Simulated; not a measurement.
# Charge state −1 of P_Si in SiC (P6_3mc), part 2 of 2

One charge state (−1) of a substitutional impurity in SiC (P6_3mc), run in a cell of 108 host atoms with 1 Si taken out and 1 P put in.

Plane-wave PAW DFT, r2SCAN; relaxation and single points of a defect supercell at fixed charge in a uniform background.

So far: Set-up; Geometry, r2SCAN.

## 3. Levels and charges at this geometry

Level of this step: plane-wave PAW DFT, r2SCAN; single point of a charged defect supercell on the structure relaxed with r2SCAN; PAW set soft_1.

Defect states can disperse in a cell of this size, so the energy is taken again at a 2×2×2 shifted mesh, on the relaxed structure. This run also reports how far each state near the gap is spread.

The sampling is now a 2×2×2 shifted mesh.

Input file qm1.point/input.yaml:

```yaml
crystal:
  checkpoint: "../qm1.relax.run"
  host: checkpoint
total_charge: -1
basis:
  ecutwfc: 500
  xc_grid: 2
hamiltonian:
  xc: r2scan
  pseudopotentials: { kind: paw, paw: { folder: soft_1 } }
kpoints:
  mp_grid: { grid: [2, 2, 2], shift: [0.5, 0.5, 0.5] }
scf:
  occupations: { method: fermi_dirac, width: 0.01 }
  max_iter: 60
output:
  forces: true
  eigenvalues: true
  charged_corrections:
    epsilon: [7.09, 7.09, 7.35]
    static_epsilon: [10.43, 10.43, 10.95]
    defect_position: [0.666667, 0.666667, 0.499722]
  eigenstates: { localisation: true }
  populations: true
  band_densities: [{ bands: [v1, v1] }, { bands: [c1, c1] }]
  write_density: true
  write_potential: true
  volumetric_format: npy
  elf: true
checkpoint:
  read: "../qm1.relax.run"
  write: "../qm1.point.run"
  compress: false
  write_wavefunctions: false
  write_every: 100000
```

Command:

```sh
dft run input.yaml --threads 4 --pin off --max-ram 15073MiB --backend cpu --events-out ev --progress --plain --runs-dir out
```

Numbers of over 12 decimals in the logs are rounded to 6 here.

What it wrote:

```text
[...]
crystal.checkpoint: the structure is that of <dir>, a `relax` run, at its step 10: its result, under r2scan at a charge of -1 e; 108 atoms read, 0 with a starting moment; crystal.structure_sha256 for this input is
[...]
Crystal: 108 atoms, lattice volume = 1116.095 Å³
Basis set: ecut = 500 eV, 28399 PW (Γ), exchange–correlation on 144×144×240 points (8 copies of the dense FFT grid, shifted against one another)
Bands: 325, of which v1, the nominal top of the filled ones, is band 217 counted from 1 (216 counted from 0)
Symmetry: 1 space group operations
[...]
k-points: 4 of 8 (time reversal used)
[...]
Stability of the state it starts from, as read at its close in the unpolarized treatment: not read negative (Ritz values of 1 − χ₀K, real part plus size of imaginary part, from 0.94 to 1.4, by its mixing steps under no symmetry)
[...]
SCF iter  10: F=-48237.597510 eV  HF=-48237.597510 eV  |F-HF|=1.59e-8  |Δ(HF+E_count)|=   2.02e-8  Δρ=6.75e-7  dr2=2.19e-8  dr2_τ=6.32e-10  ethr=2.30e-11  ⟨swp⟩=14.2  Hψ=8966  notcnv=0
SCF 1 converged in 10 iterations: F = -48237.597510 eV  dr2 = 2.19e-8
[...]
SCF converged after 10 iterations
Free energy (F): -48237.597510 eV
[...]
Internal energy: -48237.588145 eV  (E = F + TS)
E sigma→0 (E₀):  -48237.592828 eV
Entropy (-TS):   -0.009365 eV (-0.087 meV/atom)
Fermi energy:    12.130055 eV
[...]
--- Forces (eV/Å), atoms counted from 1 ---
  atom   1  Si     0.01779146    -0.01760177     0.02734729
  atom   2  Si    -0.03018765     0.02131853     0.02494341
  [... 26 atoms left out ...]
  atom  29  Si    -0.04977718    -0.01843741     0.00055552
  [... 20 atoms left out ...]
  atom  50  Si    -0.03307822     0.00139389     0.04203221
  [... 2 atoms left out ...]
  atom  53  Si     0.15519516    -0.13046074     0.17401866
  [... 5 atoms left out ...]
  atom  59  C     -0.11564135     0.07004366    -0.13006089
  [... 3 atoms left out ...]
  atom  63  Si     0.04501683    -0.00864533     0.04694328
  [... 7 atoms left out ...]
  atom  71  C      0.00674937     0.08268592    -0.06980340
  [... 17 atoms left out ...]
  atom  89  Si    -0.04273359    -0.03236097     0.00685904
  [... 11 atoms left out ...]
  atom 101  P      0.15713646    -0.16671575     0.19442567
  [... 2 atoms left out ...]
  atom 104  C      0.08579327    -0.25194895    -0.00307949
  [... 2 atoms left out ...]
  atom 107  C     -0.07288251     0.16114306    -0.06249594
  [... 1 atom left out ...]
  max |Σ_I F_I| component: 8.36e-2 eV/Å
[...]
F Makov-Payne    = n/a  (the rows are of the electrons' constant alone; dft place-levels tells what screens the charge)
[...]
--- Band table (eV) ---
[...]
[... further k-points left out ...]
--- Löwdin populations: 108 sites ---
  site symbol       q [e]
     0     Si      2.9431
     1     Si      2.9424
  [... 26 atoms left out ...]
    28     Si      2.9695
  [... 20 atoms left out ...]
    49     Si      2.9504
  [... 2 atoms left out ...]
    52     Si      2.9778
  [... 5 atoms left out ...]
    58      C      4.9237
  [... 3 atoms left out ...]
    62     Si      2.9751
  [... 7 atoms left out ...]
    70      C      4.9241
  [... 17 atoms left out ...]
    88     Si      2.9694
  [... 11 atoms left out ...]
   100      P      3.7454
  [... 2 atoms left out ...]
   103      C      4.9328
  [... 2 atoms left out ...]
   106      C      4.9245
  [... 1 atom left out ...]
  spilling = 0.010830 (of n_electrons = 434.000000)
--- Band densities, each state counted as filled ---
  window                                       electrons  max residual (eV)  cut levels
  bands: [v1, v1]                               2.000000             4.1e-9           0
  bands: [c1, c1]                               2.000000             3.2e-5           0
```

Elapsed: 3.2 min, on 4 threads of Arm Neoverse V2, shared host; peak memory 8.1 GiB.

Under r2SCAN at a 2×2×2 shifted mesh the largest force component on this structure is 0.25 eV/Å, so it isn't at rest in these settings.

From eigenstates.tsv, first k-point; energies on the run's zero. The participation number counts the atoms that a state is spread over, of 108; bands count from 0.

| spin | band | energy (eV) | occupation | participation | largest share on | share |
| --- | --- | --- | --- | --- | --- | --- |
| both | 211 | 8.758 | 2.00 | 71.5 | C44 | 0.03 |
| both | 212 | 8.871 | 2.00 | 78.6 | C9 | 0.02 |
| both | 213 | 8.926 | 2.00 | 78.4 | C94 | 0.02 |
| both | 214 | 9.012 | 2.00 | 72.7 | C91 | 0.02 |
| both | 215 | 9.138 | 2.00 | 79.9 | C12 | 0.02 |
| both | 216 | 12.121 | 1.43 | 90.3 | P101 | 0.02 |
| both | 217 | 12.235 | 0.00 | 99.5 | P101 | 0.02 |
| both | 218 | 12.471 | 0.00 | 88.8 | Si64 | 0.02 |
| both | 219 | 12.504 | 0.00 | 95.8 | P101 | 0.02 |
| both | 220 | 12.793 | 0.00 | 103.1 | P101 | 0.02 |
| both | 221 | 13.240 | 0.00 | 91.5 | P101 | 0.03 |

Valence electrons by atom (Löwdin), nearest atoms first, with the excess over far atoms of the same element, which can also hold differences between inequivalent host sites (the log counts sites from 0):

| atom | distance from the centre (Å) | electrons | excess |
| --- | --- | --- | --- |
| P101 | 0.02 | 3.745 | - |
| C59 | 1.82 | 4.924 | -0.059 |
| C104 | 1.83 | 4.933 | -0.050 |
| C107 | 1.83 | 4.924 | -0.058 |
| C71 | 1.84 | 4.924 | -0.059 |
| Si50 | 3.06 | 2.950 | -0.004 |
| Si89 | 3.07 | 2.969 | 0.015 |
| Si53 | 3.07 | 2.978 | 0.024 |

ELF in the ac plane at fractional y = 0.667, through the centre, with atoms of Si and C and P within 0.45 Å of it. It is the smooth field of the valence electrons, not physical close to the nuclei.

Ten even steps from '0' (0.03) to '9' (0.89), each cell a mean:
```
54433343443433344544433444
99620158998410269997300379
36852477337742586358733685
47973688558854797469845886
45432345444432344444423444
00145420000245310000355200
01479851001589740003688620
02599962003799851014899841
01245531001355420002455420
01234321001244321011344311
24666665225666665346666753
34787884325877783027877863
54443344443432454445423444
99620158998410268996300379
36752477337742685248633774
47873688558854797578845886
44432344444432333333323444
00135420000245410000355200
01479851001589740003788620
01599962003799851014899841
01245531001355420002455410
01234321001344321012344310
24666665225666664236666653
34787884335887873336877863
```
Columns run along a (9.2 Å), rows up along c (15.1 Å). Atoms in or near the plane, at fractional coordinates: Si at (0.00, 0.50), Si at (0.00, 0.00), C at (0.00, 0.87), C at (0.00, 0.37), Si at (0.33, 0.50), Si at (0.33, 0.00), C at (0.33, 0.87), C at (0.34, 0.37), P at (0.67, 0.50), Si at (0.67, 0.00), C at (0.67, 0.87), C at (0.67, 0.38).

Electrostatic potential energy in the ac plane at fractional y = 0.667, through the centre, with atoms of Si and C and P within 0.45 Å of it. With pseudopotentials it is smooth inside the atoms' cores, unlike the true potential.

Ten even steps from '_' (-34 eV) to '@' (13 eV), each cell a mean:
```
----**%%@@@@##--------##@@@@%%**::--::==%%@@@@%%==::
**##@@@@@@@@@@%%****%%@@@@@@@@@@##**##%%@@@@@@@@%%##
__::%%@@@@@@%%==____==%%@@@@@@%%::__..**@@@@@@@@**..
::==%%%%##%%%%++::::**%%####%%%%==::--##%%####%%##--
@@@@@@%%##%%@@@@@@@@@@%%%%##%%@@@@@@@@@@%%##%%%%@@@@
@@@@@@@@@@@@@@@@@@@@@@@@@@@@@@@@@@@@@@@@@@@@@@@@@@@@
@@@@@@@@%%%%@@@@@@@@@@@@%%%%@@@@@@@@@@@@@@%%%%@@@@@@
@@@@%%##**##%%@@@@@@@@%%##**##%%@@@@@@@@%%####%%@@@@
@@@@@@%%##%%%%@@@@@@@@%%%%##%%@@@@@@@@@@%%####%%@@@@
@@@@@@@@@@@@@@@@@@@@@@@@@@@@@@@@@@@@@@@@@@@@@@@@@@@@
++**%%@@@@@@%%##++++##@@@@@@%%%%**++**%%@@@@@@@@%%**
++::++%%@@%%**::====::##%%%%%%==______--##%%%%##----
--::**%%@@@@##--------##@@@@%%++..__..==%%@@@@%%==::
**##@@@@@@@@@@%%****%%@@@@@@@@%%**++**%%@@@@@@@@%%**
__--%%@@@@@@%%==____++%%@@@@@@##..__..**@@@@@@@@**..
::==%%%%####%%++::::**%%####%%%%==::==##%%####%%##--
@@@@@@%%##%%@@@@@@@@@@%%%%##%%@@@@@@@@@@%%%%%%%%@@@@
@@@@@@@@@@@@@@@@@@@@@@@@@@@@@@@@@@@@@@@@@@@@@@@@@@@@
@@@@@@@@%%%%@@@@@@@@@@@@%%%%@@@@@@@@@@@@@@%%%%@@@@@@
@@@@%%##**##%%@@@@@@@@%%##**##@@@@@@@@@@%%####%%@@@@
@@@@%%%%##%%%%@@@@@@@@%%####%%@@@@@@@@@@%%####%%@@@@
@@@@@@@@@@@@@@@@@@@@@@@@@@@@@@@@@@@@@@@@@@@@@@@@@@@@
++**%%@@@@@@%%##++++##%%@@@@@@%%**++**%%@@@@@@@@%%**
++::++%%@@%%**::====::##%%@@%%++::++----%%@@@@##----
```
Columns run along a (9.2 Å; values clipped at the 3rd and 97th percentile), rows up along c (15.1 Å). Atoms in or near the plane, at fractional coordinates: Si at (0.00, 0.50), Si at (0.00, 0.00), C at (0.00, 0.87), C at (0.00, 0.37), Si at (0.33, 0.50), Si at (0.33, 0.00), C at (0.33, 0.87), C at (0.34, 0.37), P at (0.67, 0.50), Si at (0.67, 0.00), C at (0.67, 0.87), C at (0.67, 0.38).

Valence density in the ac plane at fractional y = 0.667, through the centre, with atoms of Si and C and P within 0.45 Å of it. It is the smooth field of the valence electrons, not physical close to the nuclei.

Ten even steps from '0' (0.1 e/Å³) to '9' (1.6 e/Å³), each cell a mean:
```
11110011111100111111100111
64100013553100014642000125
98410137996310148995211259
87421136886311247875211258
11111111111111111111111111
00011100000011000000011000
00123310000133210000233200
00134310000234310001244210
00011100000111100000111100
00001100000011100000011000
11122221111122222222222211
01222221002222342124322221
11110111111100123332100111
64100013553100025752000125
98310137996210148995201259
87421136886311246774211258
11110111111110111111101111
00011100000011100000011000
00123310000133210000233200
00134310000234310001244210
00011100000111100000111100
00011100000011000000011000
11122211111222211111222211
01222221002222221012222221
```
Columns run along a (9.2 Å), rows up along c (15.1 Å). Atoms in or near the plane, at fractional coordinates: Si at (0.00, 0.50), Si at (0.00, 0.00), C at (0.00, 0.87), C at (0.00, 0.37), Si at (0.33, 0.50), Si at (0.33, 0.00), C at (0.33, 0.87), C at (0.34, 0.37), P at (0.67, 0.50), Si at (0.67, 0.00), C at (0.67, 0.87), C at (0.67, 0.38).

From the caveats of place-levels on the r2SCAN run of this state at a 2×2×2 shifted mesh, each cut to its opening words:

- charge −1: it parts from the run at its places by a charge that spreads by about 3.6 Å along one vector (1.4 Å or more is wide), by its potential at epsilon [7.09, 7.09, [...]
- charge −1: a band-filling correction moves a carrier to the host's band edge, which changes its energy by -0.397 eV
- charge −1: its alignment with the host at atomic sites is doubtful: the mean over the far sites moves by -0.1400 eV from their farther parts to their nearer, more than [...]
- charge −1: the host's ions (past the first shell or, of a walk that freed a part, those that it held) aren't shown at rest: they stand up to 0.054 Å off their sites, 0.38 [...]
- charge −1: its sublattices stand up to 0.0427 Å off the host's, which by the two runs' forces adds about +0.07 eV to its energy against the host's, and moves the band [...]
- charge −1: its displacements don't fall off away from the defect: farther atoms stand 0.016 Å off the host's places

## 4. Results

```json
{
 "charge": "−1",
 "total moment": "none, the run has no spin polarisation",
 "energy gained in the first finished relaxation of this state as set up": "3.52 eV, from the randomly displaced start",
 "largest displacement from the ideal sites": "0.08 Å",
 "neighbours of P101": "C 1.82, C 1.83, C 1.83, C 1.84, Si 3.08, Si 3.08, Si 3.08, Si 3.08, Si 3.08, Si 3.09, Si 3.09, Si 3.09, Si 3.09, Si 3.10 Å",
 "move of P101 off its site": "0.02 Å",
 "states at the filling edge": "filled in part"
}
```

**Reading.** At charge −1 the cell relaxes by 3.52 eV from its start (a figure that depends in part on that start) in its first finished relaxation; after the last one (r2SCAN) atoms stand up to 0.08 Å from the ideal sites. place-levels (r2SCAN) holds charge −1 at 0 μB (lowest) and 2 μB (0.02 eV over the lowest), and puts (0/−1) at 2.42 eV (with band filling) above the valence top, with a gap of 2.37 eV. The energy fell by 3.523 eV from the randomly displaced start; against the sites as typed, C104 ends farthest off, by 0.08 Å, once the mean shift is taken out. Against a neutral run at the same places, place-levels reads the difference in charge as wide (3.56 Å where it is widest against the cell, wide from 1.39 Å); the carrier so read can be that of either run. Under r2SCAN at a 2×2×2 shifted mesh, some levels at the filling edge are filled in part, under a smearing of 0.01 eV. Under r2SCAN at a 2×2×2 shifted mesh, the place-levels run that reads this state adds a band-filling term of -0.40 eV, which it does where it finds carriers beyond a band edge of the host. What this leaves open: r2SCAN makes the gap too small and tends to spread out bound carriers; force components of up to 0.25 eV/Å remain in a run at the final settings.

[Logs are printed without paths, hosts, clocks, repeated set-up lines and the standing remarks that a program may print on its own settings, such as how far it seeks lower states.]

[Hosts, paths, dates, database ids (printed as entryN), source tags and the programs' standing remarks are cut or masked in the printed files.]

[A defect's name tells the site on which it was built; relaxed atoms can leave that site.]

[For some hosts the program warned that the k-mesh of the response run may be too coarse for force constants and the static dielectric constant; such warnings are not shown here.]
